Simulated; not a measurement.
# Charge state −1 of V_H in AlH3 (Fd-3m), part 2 of 2

How does the lattice of AlH3 (Fd-3m) respond to V_H at charge −1, and which states lie at the filling edge? The model is a cell of 128 host atoms with 1 H taken out.

Plane-wave PAW DFT, PBEsol and r2SCAN; relaxation and single points of a defect supercell at fixed charge in a uniform background.

So far: The starting structure; Relaxing the atoms, PBEsol.

### Step 3. Levels and charges at this geometry

Level of this step: plane-wave PAW DFT, PBEsol; single point of a charged defect supercell on the structure relaxed with PBEsol.

The relaxed structure is kept and the sampling changed to a 2×2×2 shifted mesh. This run also reports how far each state near the gap is spread.

The sampling is now a 2×2×2 shifted mesh.

qm1.point/input.yaml reads:

```yaml
crystal:
  checkpoint: "../qm1.relax.run"
  host: checkpoint
total_charge: -1
basis:
  ecutwfc: 420
  xc_grid: 2
hamiltonian:
  xc: pbesol
kpoints:
  mp_grid: { grid: [2, 2, 2], shift: [0.5, 0.5, 0.5] }
scf:
  occupations: { method: fermi_dirac, width: 0.01 }
  max_iter: 60
output:
  forces: true
  eigenvalues: true
  charged_corrections:
    epsilon: 3.61
    static_epsilon: 7.73
    defect_position: [0.347455, 0.347455, 0.652545]
  eigenstates: { localisation: true }
  populations: true
  band_densities: [{ bands: [v1, v1] }, { bands: [c1, c1] }]
  write_density: true
  write_potential: true
  volumetric_format: npy
checkpoint:
  read: "../qm1.relax.run"
  write: "../qm1.point.run"
  compress: false
  write_wavefunctions: false
  write_every: 100000
```

Started as:

```sh
dft run input.yaml --threads 4 --pin off --max-ram 6594MiB --backend cpu --events-out ev --progress --plain --runs-dir out
```

Numbers of over 12 decimals in the logs are rounded to 6 here.

The program printed:

```text
[...]
crystal.checkpoint: the structure is that of <dir>, a `relax` run, at its step 7: its result, under pbesol at a charge of -1 e; 127 atoms read, 0 with a starting moment; crystal.structure_sha256 for this input is
[...]
Crystal: 127 atoms, lattice volume = 1468.243 Å³
Basis set: ecut = 420 eV, 28763 PW (Γ), exchange–correlation on 180×180×180 points (8 copies of the dense FFT grid, shifted against one another)
Bands: 223, of which v1, the nominal top of the filled ones, is band 96 counted from 1 (95 counted from 0)
Symmetry: 1 space group operations
[...]
k-points: 4 of 8 (time reversal used)
[...]
iter 1 solved again at ethr=3.91e-6 eV; its pass at ethr=3.10e-3 eV (dr2=7.51e-3 eV) is discarded
[...]
SCF iter   6: F=-18268.426730 eV  HF=-18268.426730 eV  |F-HF|=3.47e-8  |Δ(HF+E_count)|=   3.37e-7  Δρ=7.49e-7  dr2=2.05e-8  ethr=5.21e-11  ⟨swp⟩=18.8  Hψ=7325  notcnv=0
SCF 1 converged in 6 iterations: F = -18268.426730 eV  dr2 = 2.05e-8
[...]
WARN: The input density's exchange-correlation potential varies sharply where the density is thin. Do not read a vacuum level from v_tot or v_xc, or from such a field of the output density. [...]
SCF converged after 6 iterations
Free energy (F): -18268.426730 eV
[...]
Internal energy: -18268.426730 eV  (E = F + TS)
E sigma→0 (E₀):  -18268.426730 eV
Fermi energy:    1.988446 eV
[...]
--- Forces (eV/Å), atoms counted from 1 ---
  atom   1  Al    -0.00028998     0.00099220     0.00194789
  atom   2  Al     0.00112599    -0.00010075     0.00256067
  [... 10 atoms left out ...]
  atom  13  H      0.01855544     0.02068593    -0.02017260
  [... 1 atom left out ...]
  atom  15  H      0.01949088     0.01910597    -0.02105331
  [... 3 atoms left out ...]
  atom  19  Al    -0.05972128    -0.06055144     0.00722379
  atom  20  Al     0.06074149     0.05883661     0.00554222
  [... 1 atom left out ...]
  atom  22  H     -0.01913650    -0.00430257     0.01726571
  atom  23  H      0.01782979     0.00366190     0.01606597
  atom  24  H     -0.00479539    -0.01741567     0.01489294
  atom  25  H      0.00426813     0.01774302     0.01626786
  [... 3 atoms left out ...]
  atom  29  H     -0.02187772    -0.01844637    -0.02425945
  [... 1 atom left out ...]
  atom  31  H     -0.01840990    -0.02320227    -0.02542331
  [... 96 atoms left out ...]
  max |Σ_I F_I| component: 3.08e-6 eV/Å
--- Charged-cell corrections in eV (Makov–Payne, q = -1.000 e, ε = 3.610 of the electrons, 7.730 with the ions) ---
[...]
E_corr1          = +0.506821  (monopole, q²α_M/2εL)
  F Makov-Payne    = n/a  (the rows are of the electrons' constant alone; dft place-levels tells what screens the charge)
[...]
--- Band table (eV) ---
[...]
[... further k-points left out ...]
--- Löwdin populations: 127 sites ---
  site symbol       q [e]
     0     Al      2.3173
     1     Al      2.3174
  [... 10 atoms left out ...]
    12      H      1.2014
  [... 1 atom left out ...]
    14      H      1.2013
  [... 3 atoms left out ...]
    18     Al      2.6101
    19     Al      2.6098
  [... 1 atom left out ...]
    21      H      1.1830
    22      H      1.1831
    23      H      1.1831
    24      H      1.1831
  [... 3 atoms left out ...]
    28      H      1.2013
  [... 1 atom left out ...]
    30      H      1.2013
  [... 96 atoms left out ...]
  spilling = 0.013420 (of n_electrons = 192.000000)
--- Band densities, each state counted as filled ---
  window                                       electrons  max residual (eV)  cut levels
  bands: [v1, v1]                               2.000000             2.7e-9           0
  bands: [c1, c1]                               2.000000             3.5e-4           0
```

The job ended after 83 s (4 threads of Arm Neoverse V2, shared host; peak memory 5.5 GiB).

Reading the cycles: dr2 is the Hartree energy of the density residual (eV), the measure of convergence; HF is the Harris–Foulkes estimate of the energy, which meets the free energy F at convergence.

Under PBEsol at a 2×2×2 shifted mesh the largest force component on this structure is 0.06 eV/Å.

States next to the filling edge at the first k-point, on the run's own zero (eigenstates.tsv). The participation number counts the atoms that a state is spread over, of 127; bands count from 0.

```csv
spin,band,energy (eV),occupation,participation,largest share on,share
both,90,-1.127,2.00,75.8,H61,0.03
both,91,-1.045,2.00,51.5,H23,0.05
both,92,-0.962,2.00,37.2,H27,0.09
both,93,-0.390,2.00,72.8,H6,0.04
both,94,-0.236,2.00,74.1,H23,0.02
both,95,1.035,2.00,11.1,Al19,0.20
both,96,2.933,0.00,94.1,Al4,0.03
both,97,2.942,0.00,83.2,Al67,0.03
both,98,2.981,0.00,76.2,Al99,0.04
both,99,2.999,0.00,77.8,Al50,0.03
both,100,3.020,0.00,86.4,Al97,0.03
```

Under PBEsol at the first k-point of a 2×2×2 shifted mesh, the highest filled state is spread over 11 of 127 atoms, and the lowest empty one, 1.90 eV above it, is spread over 94 of 127 atoms.

Löwdin populations of the atoms near the centre, and their excess over far atoms of the same element, which can also hold differences between inequivalent host sites (the log counts sites from 0):

```csv
atom,distance from the centre (Å),electrons,excess
Al19,1.44,2.610,0.289
Al20,1.44,2.610,0.289
H13,2.31,1.201,-0.005
H31,2.31,1.201,-0.005
H15,2.31,1.201,-0.005
H29,2.31,1.201,-0.005
H24,2.61,1.183,-0.023
H23,2.61,1.183,-0.023
```

Smooth density of the highest filled band in the ac plane at fractional y = 0.348, through the centre, with atoms of Al and H within 0.45 Å of it.

Ten steps, logarithmic in the rise over the least value, from '0' (0.00 Å⁻³) to '9' (0.22 Å⁻³), each cell a mean:
```
111110001222110000000000000000000000
123443100121100000000000000000000000
134566410000000000000000000000000000
024567520010001221000001100000000000
001344312222101233100000000000000000
123331035665431133320000000000000000
134553146899875212221000000000000000
124576336899987530010000000000000000
012467524789997642000000000000000000
001234421357887643100000000000000000
000011110123566542100000000000000000
000000000001123221000000000000000000
000000001110000111000000000000000000
000000012221001233210000000000000000
000000001222001233321000000000000000
000011000111100012211000000000000000
000001000000110000000000000000000000
000000000000000000000000000000000000
000010000000000000000000000000000000
000011000000000000000001000000000000
000001000000000000000001100000000000
000000000000000000000000000000000000
000000001100000000000000000000000000
000000012221110000000000000000000000
```
Columns run along a (12.8 Å), rows up along c (12.8 Å). Atoms in or near the plane, at fractional coordinates: Al at (0.06, 0.31), Al at (0.31, 0.06), Al at (0.31, 0.32), H at (0.34, 0.16), H at (0.15, 0.15), H at (0.15, 0.35), Al at (0.06, 0.81), Al at (0.32, 0.58), Al at (0.32, 0.79), H at (0.14, 0.65), H at (0.14, 0.86), Al at (0.56, 0.32), Al at (0.81, 0.06), Al at (0.81, 0.31) and more.

Smooth density of the lowest empty band in the ac plane at fractional y = 0.348, through the centre, with atoms of Al and H within 0.45 Å of it.

Ten steps, logarithmic in the rise over the least value, from '0' (0.05 × 1e-3 Å⁻³) to '9' (9.65 × 1e-3 Å⁻³), each cell a mean:
```
322101122456787521222233444678887522
554433455543343235655445666655554345
776676567776421357887656678876432357
777778777777643356788877778776643356
665566666655542245666776567766665345
666654445644333346777887556888887645
567765224554334456788987534689998765
445665323444333344567887423457887754
333345455554211123345565457877665544
211002467755421011223321479999974222
111001467875543211122211478999998520
111111246787654222222222247899999631
443323333566653234433334433578888633
776544566533321145655445666545665456
888777778876421256777667778876533468
888888888877753356777778877777654467
766777678877775457777887666666776457
887776557899887546899987544677888666
788886434689998644789997532468998766
567776334457887642467886445545788765
444555567877665432124444678987656554
222223689999975311001103699999974223
111112478988998520000002589999997411
110000146888898630000111257998998520
```
Columns run along a (12.8 Å), rows up along c (12.8 Å). Atoms in or near the plane, at fractional coordinates: Al at (0.06, 0.31), Al at (0.31, 0.06), Al at (0.31, 0.32), H at (0.34, 0.16), H at (0.15, 0.15), H at (0.15, 0.35), Al at (0.06, 0.81), Al at (0.32, 0.58), Al at (0.32, 0.79), H at (0.14, 0.65), H at (0.14, 0.86), Al at (0.56, 0.32), Al at (0.81, 0.06), Al at (0.81, 0.31) and more.

Electrostatic potential energy in the ac plane at fractional y = 0.348, through the centre, with atoms of Al and H within 0.45 Å of it. With pseudopotentials it is smooth inside the atoms' cores, unlike the true potential.

Ten even steps from '0' (-18 eV) to '9' (6 eV), each cell a mean:
```
999999999764346889999999998764357889
899999999888878888899999988888888888
567733788778898876567865776557888876
001430164224688862012430152001478873
022136673011158873022145464022147874
411016886213116887311026887410026887
875346888742125888864346898864357899
998723688777778899998742588884148999
999940165234789999999961056555106999
999998773022258999999998763001368999
999999986112116899999999974022137999
999999998631025899999999997410016899
999999999887667889999999998864346889
899999988888888888889999988888878888
557754775456888875456764776557888876
001430052011378862011330053001478863
022135564022137874022035564022037874
410016887410026887410026887410016887
864346899875457899875457898864346888
998742688873158999998731588884148999
999960056564118999999961056555006999
999998763012478999999998762001468999
999999974022147999999999974022147999
999999997311016899999999987310026899
```
Columns run along a (12.8 Å; values clipped at the 3rd and 97th percentile), rows up along c (12.8 Å). Atoms in or near the plane, at fractional coordinates: Al at (0.06, 0.31), Al at (0.31, 0.06), Al at (0.31, 0.32), H at (0.34, 0.16), H at (0.15, 0.15), H at (0.15, 0.35), Al at (0.06, 0.81), Al at (0.32, 0.58), Al at (0.32, 0.79), H at (0.14, 0.65), H at (0.14, 0.86), Al at (0.56, 0.32), Al at (0.81, 0.06), Al at (0.81, 0.31) and more.

### Step 4. Single point, r2SCAN

r2SCAN on the same structure is run to see how far the result rests on the functional, though not on the errors that semilocal functionals share; the sampling changes too, to the zone centre alone, so differences hold both changes. This run also reports how far each state near the gap is spread.

The sampling is now the zone centre alone.

qm1.r2scan/input.yaml, as its differences from qm1.point/input.yaml of step 3:

```diff
@@ -5,8 +5,8 @@
 basis:
-  ecutwfc: 420
+  ecutwfc: 500
   xc_grid: 2
 hamiltonian:
-  xc: pbesol
+  xc: r2scan
 kpoints:
-  mp_grid: { grid: [2, 2, 2], shift: [0.5, 0.5, 0.5] }
+  mp_grid: { grid: [1, 1, 1] }
 scf:
@@ -28,4 +28,3 @@
 checkpoint:
-  read: "../qm1.relax.run"
-  write: "../qm1.point.run"
+  write: "../qm1.r2scan.run"
   compress: false
```

The program printed:

```text
[...]
Crystal: 127 atoms, lattice volume = 1468.243 Å³
Basis set: ecut = 500 eV, 37309 PW (Γ), exchange–correlation on 192×192×192 points (8 copies of the dense FFT grid, shifted against one another)
Bands: 223, of which v1, the nominal top of the filled ones, is band 96 counted from 1 (95 counted from 0)
Symmetry: 1 space group operations
[...]
k-points: 1
[...]
SCF iter   1: F=—  HF=-18811.999452 eV  |F-HF|=—  |Δ(HF+E_count)|=         —  Δρ=3.77e-3  dr2=6.71e-1  dr2_τ=5.01e-1  ethr=1.77e-3  ⟨swp⟩=6.0  Hψ=1113  notcnv=0  defer=69
[...]
SCF iter   8: F=-18812.022528 eV  HF=-18812.022528 eV  |F-HF|=2.16e-9  |Δ(HF+E_count)|=   1.03e-7  Δρ=4.47e-7  dr2=3.93e-9  dr2_τ=5.30e-11  ethr=5.21e-11  ⟨swp⟩=27.0  Hψ=2388  notcnv=0
SCF 1 converged in 8 iterations: F = -18812.022528 eV  dr2 = 3.93e-9
[...]
SCF converged after 8 iterations
Free energy (F): -18812.022528 eV
[...]
[... 96 atoms left out ...]
  max |Σ_I F_I| component: 4.18e-4 eV/Å
[...]
E_corr1          = +0.506821  (monopole, q²α_M/2εL)
[...]
--- Band table (eV) ---
[...]
--- Löwdin populations: 127 sites ---
  site symbol       q [e]
     0     Al      2.1930
     1     Al      2.1931
  [... 10 atoms left out ...]
    12      H      1.2412
  [... 1 atom left out ...]
    14      H      1.2411
  [... 3 atoms left out ...]
    18     Al      2.5271
    19     Al      2.5271
  [... 1 atom left out ...]
    21      H      1.2238
    22      H      1.2239
    23      H      1.2239
    24      H      1.2239
  [... 3 atoms left out ...]
    28      H      1.2411
  [... 1 atom left out ...]
    30      H      1.2411
  [... 96 atoms left out ...]
  spilling = 0.013860 (of n_electrons = 192.000000)
--- Band densities, each state counted as filled ---
  window                                       electrons  max residual (eV)  cut levels
  bands: [v1, v1]                               2.000000             1.8e-9           0
  bands: [c1, c1]                               2.000000             1.1e-4           0
[key lines of the parts left out:]
Fermi energy:    2.108424 eV
```

Run time: 22 s. Hardware: 4 threads; peak memory 2.1 GiB.

Under r2SCAN at the zone centre alone the largest force component on this structure is 0.14 eV/Å, so it isn't at rest in these settings.

Under r2SCAN at the zone centre alone, the highest filled state is spread over 9 of 127 atoms, and the lowest empty one, 2.15 eV above it, is spread over 83 of 127 atoms.

Smooth density of the highest filled band in the ac plane at fractional y = 0.348, through the centre, with atoms of Al and H within 0.45 Å of it.

Values in Å⁻³, 13 rows by 16 columns, each cell a mean:
```
0.00 0.01 0.00 0.00 0.00 0.00 0.00 0.00 0.00 0.00 0.00 0.00 0.00 0.00 0.00 0.00
0.00 0.03 0.05 0.00 0.00 0.00 0.00 0.00 0.00 0.00 0.00 0.00 0.00 0.00 0.00 0.00
0.00 0.01 0.01 0.01 0.01 0.00 0.00 0.01 0.00 0.00 0.00 0.00 0.00 0.00 0.00 0.00
0.01 0.02 0.01 0.03 0.14 0.11 0.03 0.00 0.00 0.00 0.00 0.00 0.00 0.00 0.00 0.00
0.00 0.02 0.05 0.01 0.13 0.21 0.09 0.01 0.00 0.00 0.00 0.00 0.00 0.00 0.00 0.00
0.00 0.00 0.01 0.00 0.01 0.05 0.06 0.01 0.00 0.00 0.00 0.00 0.00 0.00 0.00 0.00
0.00 0.00 0.00 0.00 0.00 0.00 0.00 0.00 0.00 0.00 0.00 0.00 0.00 0.00 0.00 0.00
0.00 0.00 0.00 0.00 0.00 0.00 0.00 0.01 0.00 0.00 0.00 0.00 0.00 0.00 0.00 0.00
0.00 0.00 0.00 0.00 0.00 0.00 0.00 0.00 0.00 0.00 0.00 0.00 0.00 0.00 0.00 0.00
0.00 0.00 0.00 0.00 0.00 0.00 0.00 0.00 0.00 0.00 0.00 0.00 0.00 0.00 0.00 0.00
0.00 0.00 0.00 0.00 0.00 0.00 0.00 0.00 0.00 0.00 0.00 0.00 0.00 0.00 0.00 0.00
0.00 0.00 0.00 0.00 0.00 0.00 0.00 0.00 0.00 0.00 0.00 0.00 0.00 0.00 0.00 0.00
0.00 0.00 0.00 0.00 0.00 0.00 0.00 0.00 0.00 0.00 0.00 0.00 0.00 0.00 0.00 0.00
```
Columns run along a (12.8 Å), rows up along c (12.8 Å). Atoms in or near the plane, at fractional coordinates: Al at (0.06, 0.31), Al at (0.31, 0.06), Al at (0.31, 0.32), H at (0.34, 0.16), H at (0.15, 0.15), H at (0.15, 0.35), Al at (0.06, 0.81), Al at (0.32, 0.58), Al at (0.32, 0.79), H at (0.14, 0.65), H at (0.14, 0.86), Al at (0.56, 0.32), Al at (0.81, 0.06), Al at (0.81, 0.31) and more.

From the caveats of place-levels on the PBEsol run of this state at a 2×2×2 shifted mesh, each cut to its opening words:

- charge −1: how wide its charge is, is not read beside other atoms or cores, and a band state would take no correction

### Step 5. What came out

```json
{"charge": "−1", "total moment": "none, the run has no spin polarisation", "energy gained in the first finished relaxation of this state as set up": "1.35 eV, from the randomly displaced start", "largest displacement from the ideal sites (PBEsol)": "0.29 Å", "atoms nearest to the centre (PBEsol)": "Al 1.44, Al 1.44, H 2.31, H 2.31, H 2.31, H 2.31 Å", "correction by place-levels, image charge and alignment (PBEsol)": "0.22 eV", "highest filled state at the first k-point (PBEsol, 2×2×2 shifted mesh)": "spread over 11 of 127 atoms", "lowest empty state at the first k-point (PBEsol, 2×2×2 shifted mesh)": "1.90 eV above it, spread over 94 of 127 atoms", "highest filled state at the first k-point (r2SCAN, zone centre alone)": "spread over 9 of 127 atoms", "lowest empty state at the first k-point (r2SCAN, zone centre alone)": "2.15 eV above it, spread over 83 of 127 atoms"}
```

**Reading.** At charge −1 the cell relaxes by 1.35 eV from its start (a figure that depends in part on that start) in its first finished relaxation; after the last one (PBEsol) atoms stand up to 0.29 Å from the ideal sites; at the first k-point (PBEsol, 2×2×2 shifted mesh) the highest filled state is spread over 11 of 127 atoms and the lowest empty one lies 1.90 eV above it. place-levels (PBEsol) holds charge −1 at 0 μB, and puts (0/−1) at 1.77 eV above the valence top, with a gap of 2.94 eV. The energy fell by 1.349 eV from the randomly displaced start; against the sites as typed, Al19 ends farthest off, by 0.29 Å. Limits (PBEsol results): PBEsol makes the gap too small and tends to spread out bound carriers.

[Logs are printed without paths, hosts, clocks, repeated set-up lines and the standing remarks that a program may print on its own settings, such as how far it seeks lower states.]

[Hosts, paths, dates, database ids (printed as entryN), source tags and the programs' standing remarks are cut or masked in the printed files.]

[A defect's name tells the site on which it was built; relaxed atoms can leave that site.]

[For some hosts the program warned that the k-mesh of the response run may be too coarse for force constants and the static dielectric constant; such warnings are not shown here.]
